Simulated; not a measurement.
# Quasiparticle gap of CaTiO3 (I4/mcm)

Wanted: the gap of CaTiO3 (I4/mcm) with a many-body correction, and the time that it takes.

Method: HSE06, then G0W0 on it, plane waves, PAW, in the unnamed code.

**1. The structure**

The structure is tetragonal, space group I4/mcm (No. 140). Conventional cell: a = 5.498 Å, b = 5.498 Å, c = 7.783 Å, α = 90.00°, β = 90.00°, γ = 90.00°. Nearest to Ca lie 12 O at 2.63 to 2.87 Å. Nearest to Ti lie 6 O at 1.95 Å. Nearest to O lie 2 Ti at 1.95 Å and 4 Ca at 2.75 Å. Nearest to O lie 2 Ti at 1.95 Å and 4 Ca at 2.63 to 2.87 Å. Farther neighbours and most contacts between anions are not listed.

The cell and positions come from the Crystallography Open Database and are kept as given unless a step says otherwise.

The logs state that the PAW files were generated under PBE.

**2. HSE06 levels on the mesh and at listed points**

HSE06 mixes in a quarter of exact exchange at short range.

This step: DFT, HSE06, plane waves, PAW; PAW set soft_1.

Input file input.yaml:

```yaml
crystal:
  lattice:
    - [-2.7492, 2.7492, 3.8914]
    - [2.7492, -2.7492, 3.8914]
    - [2.7492, 2.7492, -3.8914]
  atoms:
    - { symbol: Ca, position: [0.75, 0.25, 0.5] }
    - { symbol: Ca, position: [0.25, 0.75, 0.5] }
    - { symbol: Ti, position: [0.0, 0.0, 0.0] }
    - { symbol: Ti, position: [0.5, 0.5, 0.0] }
    - { symbol: O, position: [0.25, 0.25, 0.0] }
    - { symbol: O, position: [0.75, 0.75, 0.0] }
    - { symbol: O, position: [0.7284, 0.2284, 0.9568] }
    - { symbol: O, position: [0.2284, 0.2716, 0.5] }
    - { symbol: O, position: [0.2716, 0.7716, 0.0432] }
    - { symbol: O, position: [0.7716, 0.7284, 0.5] }
kpoints:
  mp_grid: { grid: [4, 4, 4] }
  band_path:
    path:
      - [0.0, 0.0, 0.0]
      - [0.0, 0.0, 0.5]
      - [0.25, 0.25, 0.25]
      - [0.0, 0.5, 0.0]
      - [0.5, 0.5, -0.5]
      - [0.37477884, 0.62522116, -0.37477884]
      - [-0.37477884, 0.37477884, 0.37477884]
      - [-0.24955767, 0.24955767, 0.5]
      - [0.0, 0.0, 0.1]
    npoints: 1
hamiltonian:
  xc: hse06
  pseudopotentials: { kind: paw, paw: { folder: soft_1 } }
scf:
  occupations: { method: fixed }
  n_extra_bands: 7
output:
  eigenvalues: true
```

Launch:

```bash
$ dft run input.yaml --threads 4 --pin off --max-ram 138240MiB --backend cuda --events-out ev --progress --plain --runs-dir out --devices 1 --max-vram 26GiB
```

Numbers of over 12 decimals in the logs are rounded to 6 here.

The program printed:

```text
scf.n_extra_bands = 7 over 40 filled bands (N_el = 80.0): the run solves 47 bands
GPUs: using 1 of 1 available (devices: 1).
Engine: dft, x86_64-unknown-linux-gnu
Pseudopotentials: kind: paw
Pseudopotential: Ca, paw, valence charge 10, recommended cutoff 420 eV (normal), soft_1/Ca.paw
Pseudopotential: Ti, paw, valence charge 12, recommended cutoff 420 eV (normal), soft_1/Ti.paw
Pseudopotential: O, paw, valence charge 6, recommended cutoff 420 eV (normal), soft_1/O.paw
Functional definition: HSE06
  parameter a = 0.25
  parameter omega = 0.11/bohr
  exchange = pbe_x - a*pbe_x_sr(omega) + a*exact_x_sr(omega)
  correlation = pbe_c
davidson cushion auto → on  (no smearing: the cushion is to keep the highest requested band from converging to the state above it; pin scf.eigensolver.cushion to override)
device memory: the entry about to start is reckoned to put 3.3 GiB on a device that reports 44.4 GiB free (of which the cap on the GPU budget leaves the run 26.0 GiB)
GPU FFT provider: cuFFT
GPU libraries: cuBLAS 13.8.2, cuFFT 12.4.0, cuSOLVER 12.3.4
Crystal: 10 atoms, lattice volume = 117.646 Å³
Basis set: ecut = 420 eV, 2277 PW (Γ)
Bands: 47, of which v1, the nominal top of the filled ones, is band 40 counted from 1 (39 counted from 0)
Symmetry: 16 space group operations
Space group: I4/mcm (ITA 140), of the structure as read, at distance tolerance 4.9e-5 Å
k-points: 13 of 64
Non-local potential: Ca, projectors of the file, l = 0: 3, l = 1: 2, l = 2: 2
Non-local potential: Ti, projectors of the file, l = 0: 3, l = 1: 2, l = 2: 3, l = 3: 1
Non-local potential: O, projectors of the file, l = 0: 2, l = 1: 2, l = 2: 1
PAW form: soft (Blöchl's): semilocal exchange-correlation on the pseudo side does not see the compensation charge
PAW frozen core: Ca, regenerated for the run's functional, and the local potential with it (the file was generated under x = pbe(κ = 0.804, μ = 0.219515), c = pbe(β = 0.066725))
PAW frozen core: Ti, regenerated for the run's functional, and the local potential with it (the file was generated under x = pbe(κ = 0.804, μ = 0.219515), c = pbe(β = 0.066725))
PAW frozen core: O, regenerated for the run's functional, and the local potential with it (the file was generated under x = pbe(κ = 0.804, μ = 0.219515), c = pbe(β = 0.066725))
PAW one-centre angular grid: Ca, 110 points (default); XC on 64 Gauss nodes
PAW one-centre angular grid: Ti, 590 points (default); XC on 64 Gauss nodes
PAW one-centre angular grid: O, 110 points (default); XC on 96 Gauss nodes
Initial density: superposition of atomic densities (chi_scale 0.1, normalization cell, long waves kept (reshape's long-wave potential 0.00 eV rms))
Initial wavefunctions: pseudopotential atomic-orbital guess
GPU buffer pool allocated for 64000 grid points (all kernels)
GPU transforms: local potential and band sums: pruned to the plane-wave sphere, on 40×40×40
Functional: x = pbe(κ = 0.804, μ = 0.219515), c = pbe(β = 0.066725), warm-up for x = pbe(κ = 0.804, μ = 0.219515) + 0.25 (exact − pbe) at short range (hse, ω = 0.207870 Å⁻¹), c = pbe(β = 0.066725); HSE06 as pw.x's `hse` composes it (authors' and Libxc's form: `xc: wpbeh`)
SCF iter   1: F=—  HF=-12053.467189 eV  |F-HF|=—  |Δ(HF+E_count)|=         —  Δρ=4.94e-2  dr2=2.40e0  ethr=1.00e-1  ⟨swp⟩=3.8  Hψ=1790  notcnv=0
preconditioner: auto → none  [insulator: Δε(μ)=2.159 eV  Ē_g=13.273 eV  n_scr=26 (ndim 8)  ℏωp=26.5 eV  f_vac=0.000]
SCF iter   2: F=—  HF=-12053.821090 eV  |F-HF|=—  |Δ(HF+E_count)|=   3.54e-1  Δρ=3.27e-2  dr2=9.41e-1  ethr=2.99e-3  ⟨swp⟩=5.7  Hψ=2108  notcnv=0
SCF iter   3: F=—  HF=-12054.064260 eV  |F-HF|=—  |Δ(HF+E_count)|=   2.43e-1  Δρ=3.66e-2  dr2=1.67e0  ethr=1.18e-3  ⟨swp⟩=4.2  Hψ=2035  notcnv=0
iter 4 solved again at ethr=7.37e-5 eV; its pass at ethr=1.18e-3 eV (dr2=5.89e-2 eV) is discarded
SCF iter   4: F=—  HF=-12053.800880 eV  |F-HF|=—  |Δ(HF+E_count)|=   2.63e-1  Δρ=7.54e-3  dr2=5.33e-2  ethr=7.37e-5  ⟨swp⟩=4.1  Hψ=3110  notcnv=0  defer=1
eigensolver tolerance schedule: the retry pair's looser diagonalisation over-reported the residual by 0.11 of it (diagonalisation noise at 0.11 of the residual, at the tolerance the schedule requests for it); recorded, not acted on — ethr = c·dr2/N_el stays at c = 1.0e-1
SCF iter   5: F=—  HF=-12053.818110 eV  |F-HF|=—  |Δ(HF+E_count)|=   1.72e-2  Δρ=6.27e-3  dr2=6.06e-2  ethr=6.67e-5  ⟨swp⟩=4.8  Hψ=1955  notcnv=0
SCF iter   6: F=—  HF=-12053.796152 eV  |F-HF|=—  |Δ(HF+E_count)|=   2.20e-2  Δρ=2.01e-3  dr2=5.93e-3  ethr=6.67e-5  ⟨swp⟩=3.6  Hψ=1570  notcnv=0  defer=3
SCF iter   7: F=—  HF=-12053.794485 eV  |F-HF|=—  |Δ(HF+E_count)|=   1.67e-3  Δρ=8.32e-4  dr2=8.93e-4  ethr=7.41e-6  ⟨swp⟩=4.4  Hψ=1689  notcnv=0  defer=1
SCF iter   8: F=-12053.794135 eV  HF=-12053.794311 eV  |F-HF|=1.77e-4  |Δ(HF+E_count)|=   1.73e-4  Δρ=3.64e-4  dr2=1.96e-4  ethr=1.12e-6  ⟨swp⟩=3.3  Hψ=1467  notcnv=0  defer=1
SCF 1 stopped early in 8 iterations: F = -12053.794135 eV  dr2 = 1.96e-4
  greatest PAW one-centre occupation: 0.999 electrons in one spin orbital (limit 2), on the Ti atom at site 3 (counted from 0), in its partial waves of l = 0
device memory: the entry about to start is reckoned to put 3.8 GiB on a device that reports 44.3 GiB free (of which the cap on the GPU budget leaves the run 26.0 GiB)
GPU FFT provider: cuFFT
GPU libraries: cuBLAS 13.8.2, cuFFT 12.4.0, cuSOLVER 12.3.4
Initial density: handed on by an earlier stage of this run
Initial wavefunctions: those handed on with the density
GPU buffer pool allocated for 64000 grid points (all kernels)
GPU transforms: local potential and band sums: pruned to the plane-wave sphere, on 40×40×40
Functional: x = pbe(κ = 0.804, μ = 0.219515) + 0.25 (exact − pbe) at short range (hse, ω = 0.207870 Å⁻¹), c = pbe(β = 0.066725); HSE06 as pw.x's `hse` composes it (authors' and Libxc's form: `xc: wpbeh`)
Exchange kernel: α = 0.2500, screened, ω = 0.2079 Å⁻¹, Wigner–Seitz truncation, v(0) = 1045.9639 eV·Å³, q-mesh 4×4×4, nearest image of the exchange supercell L = 21.99 Å, pair-density grid 24×24×24, without the augmentation charges, whose exchange is taken in its separable form by FFT convolution over the k-point mesh (sized by the pseudopotential files, 32×32×30 at the most), smooth part of the exact exchange by density-matrix convolution in up to 3.43 GiB of GPU memory as planned if the GPU has room (build and FFT work areas not counted)
Frozen-core exchange: fock
SCF iter   1: F=—  HF=-12053.812120 eV  |F-HF|=—  |Δ(HF+E_count)|=         —  Δρ=2.61e-2  dr2=1.18e0  ethr=2.45e-6  ⟨swp⟩=8.6  Hψ=3572  notcnv=0
preconditioner: auto → none  [insulator: Δε(μ)=4.219 eV  Ē_g=15.500 eV  n_scr=26 (ndim 8)  ℏωp=26.5 eV  f_vac=0.001]
[...]
SCF iter   5: F=—  HF=-12053.549116 eV  |F-HF|=—  |Δ(HF+E_count)|=   1.28e-3  Δρ=1.27e-3  dr2=1.45e-3  ethr=1.60e-6  ⟨swp⟩=4.2  Hψ=1879  notcnv=0  defer=1
SCF iter   6: F=-12053.548721 eV  HF=-12053.548767 eV  |F-HF|=4.60e-5  |Δ(HF+E_count)|=   3.49e-4  Δρ=2.44e-4  dr2=6.17e-5  ethr=1.60e-6  ⟨swp⟩=3.8  Hψ=1624  notcnv=0
SCF 2 stopped early in 6 iterations: F = -12053.548721 eV  dr2 = 6.17e-5
hybrid outer 1: dexx = +7.470e-2 eV, tail = 2.77e-4 eV
GPU FFT provider: cuFFT
GPU libraries: cuBLAS 13.8.2, cuFFT 12.4.0, cuSOLVER 12.3.4
GPU buffer pool allocated for 64000 grid points (all kernels)
GPU transforms: local potential and band sums: pruned to the plane-wave sphere, on 40×40×40
Exchange kernel: α = 0.2500, screened, ω = 0.2079 Å⁻¹, Wigner–Seitz truncation, v(0) = 1045.9639 eV·Å³, q-mesh 4×4×4, nearest image of the exchange supercell L = 21.99 Å, pair-density grid 24×24×24, without the augmentation charges, whose exchange is taken in its separable form by FFT convolution over the k-point mesh (sized by the pseudopotential files, 32×32×30 at the most), smooth part of the exact exchange by density-matrix convolution in up to 3.43 GiB of GPU memory as planned if the GPU has room (build and FFT work areas not counted)
Frozen-core exchange: fock
SCF iter   1: F=—  HF=-12053.547571 eV  |F-HF|=—  |Δ(HF+E_count)|=         —  Δρ=2.43e-4  dr2=6.23e-5  ethr=1.73e-6  ⟨swp⟩=3.5  Hψ=1463  notcnv=0
preconditioner: auto → none  [insulator: Δε(μ)=3.423 eV  Ē_g=14.796 eV  n_scr=26 (ndim 8)  ℏωp=26.5 eV  f_vac=0.002]
SCF iter   2: F=—  HF=-12053.547560 eV  |F-HF|=—  |Δ(HF+E_count)|=   1.14e-5  Δρ=9.37e-5  dr2=8.73e-6  ethr=7.50e-8  ⟨swp⟩=4.1  Hψ=1757  notcnv=0
SCF iter   3: F=—  HF=-12053.547559 eV  |F-HF|=—  |Δ(HF+E_count)|=   4.67e-7  Δρ=5.03e-5  dr2=4.04e-6  ethr=8.06e-9  ⟨swp⟩=4.2  Hψ=1971  notcnv=0
SCF iter   4: F=—  HF=-12053.547566 eV  |F-HF|=—  |Δ(HF+E_count)|=   6.96e-6  Δρ=3.64e-5  dr2=1.36e-6  ethr=4.16e-9  ⟨swp⟩=5.2  Hψ=2032  notcnv=0  defer=1
SCF iter   5: F=—  HF=-12053.547566 eV  |F-HF|=—  |Δ(HF+E_count)|=   3.08e-7  Δρ=1.19e-5  dr2=2.10e-7  ethr=1.61e-9  ⟨swp⟩=3.4  Hψ=1431  notcnv=0
SCF iter   6: F=—  HF=-12053.547567 eV  |F-HF|=—  |Δ(HF+E_count)|=   6.48e-7  Δρ=1.90e-5  dr2=4.04e-7  ethr=1.66e-10  ⟨swp⟩=5.7  Hψ=1937  notcnv=0  defer=1
iter 7 solved again at ethr=1.08e-11 eV; its pass at ethr=1.66e-10 eV (dr2=8.65e-9 eV) is discarded
SCF iter   7: F=-12053.547567 eV  HF=-12053.547567 eV  |F-HF|=7.91e-9  |Δ(HF+E_count)|=   1.01e-7  Δρ=2.85e-6  dr2=1.07e-8  ethr=1.08e-11  ⟨swp⟩=2.8  Hψ=3178  notcnv=0
SCF 3 converged in 7 iterations: F = -12053.547567 eV  dr2 = 1.07e-8
hybrid outer 2: dexx = +9.899e-6 eV, tail = 1.07e-7 eV, Δε = 5.84e-3 eV (about 1.23e-4 eV left of the loop's levels)
the search or the solves at the SCF's close seem to have found levels that the self-consistency loop had missed (the run counts 2). By its estimate they hold under 1e-12 electrons; where the run keeps them, the occupations were computed again with them
device memory: the entry about to start is reckoned to put 1.0 GiB on a device that reports 44.3 GiB free (of which the cap on the GPU budget leaves the run 26.0 GiB)
NSCF: frozen V_eff on 9 k-points
hybrid SCF converged: 2 outer / 13 inner (+8 warm-up), last move |dexx| = 9.90e-6 eV, tail = 1.07e-7 eV
Stability not checked: this state was not tested for a lower state beside it, because the functional holds exact exchange (a hybrid, or Hartree-Fock), whose exchange loop this test does not read (fock_operator; see scf.lower_state_search)
Free energy (F): -12053.547567 eV
Frozen-core exchange: fock
Harris-Foulkes:  -12053.547567 eV  (|F-HF|=7.91e-9)
Internal energy: -12053.547567 eV  (E = F + TS)
E sigma→0 (E₀):  -12053.547567 eV
Fermi energy:    7.957241 eV
--- Per-component energies (eV) ---
  E_band       = -767.069863
  E_kinetic    = 2081.613401
  E_local      = -5043.113743  (includes V_loc(G=0)·N_el)
  E_nonlocal   = 592.391411
  E_hartree    = 1836.759862
  E_xc         = -740.911964
  E_vxc        = -926.353066  (∫ρ·V_xc dr)
  E_exx        = -253.279130  (= α·E_x^exact, valence–valence)
  E_paw        = -4713.274775  (= ΣΔE_a)
  E_vpaw       = -638.574058  (= ΣTr[D̂ρ^β])
  E_aug_tail   = 0.004448  (compensation charges beyond the density's cutoff)
  E_ewald      = -5812.928791
  E_core_change = -0.808285  (= ΣΔE_core)
  E_smearing   = -0.000000  (= −TS)
  E_closure    = -0.000000  (closes the sum)
  Σ components = -12053.547567   (vs F -12053.547567, Δ=-1.82e-12)
--- Band table (eV; the first three rows and the last of 13) ---
  k-point 0: bands = [... 36 lower, 7.5104, 7.8254, 7.9572, 7.9572, 11.3746, 11.3746, 11.3882, 13.5906, ... 3 higher]
  k-point 1: bands = [... 36 lower, 7.2497, 7.2812, 7.2929, 7.9376, 11.4526, 12.4508, 12.4747, 13.5647, ... 3 higher]
  k-point 2: bands = [... 36 lower, 6.1442, 7.1824, 7.2012, 7.9021, 11.5385, 13.3411, 13.3825, 13.3972, ... 3 higher]
  k-point 12: bands = [... 36 lower, 6.0255, 7.2356, 7.2356, 7.8304, 11.5677, 13.3334, 13.3334, 13.5539, ... 3 higher]
```

Elapsed: 22 s, on 1 × NVIDIA H100 80GB HBM3 (shared by 3 runs) with 4 threads of AMD EPYC 7R13 (Zen 3), shared host; peak memory 1.4 GiB.

In the SCF lines HF is the Harris–Foulkes energy and dr2 the Hartree energy of the density residual, in eV; the loop may stop once dr2 is under the threshold and the program's other checks hold. Hψ counts applications of the Hamiltonian.

This step gave:

| Item | Value |
| --- | --- |
| gap | 3.417 eV |
| valence top at | Γ |
| conduction bottom at | Γ |
| least direct gap | 3.417 eV |
| exact-exchange fraction | 0.25 |

Over mesh and listed points the gap is 3.417 eV, direct, at k = Γ.

(Continued in part 2 of 2.)

[Paths, hosts, dates, memory and timing lines, banners, echoed tables and standing remarks are left out of the program output.]

[Logs are printed without paths, hosts, clocks, repeated set-up lines and the standing remarks that a program may print on its own settings, such as how far it seeks lower states.]

[Runs of the session that timed out or met a known fault of the program may be left out.]

[Cells called generated may have been cut or substituted from an entry of the Crystallography Open Database or the Materials Project.]

[Hosts, paths, dates, database ids (printed as entryN), source tags and the programs' standing remarks are cut or masked in the printed files.]

[Where an RPA ε∞ is given, it is that of the G0W0 mesh and is not shown converged in it. Names of k-points follow the symmetry that the program found, which can be lower than the space group named. Band edges on a path are those of the sampled points; other points can move an edge, and change direct to indirect where valleys lie close.]

[Hybrid gaps are those of their k-mesh and are not shown converged in it.]
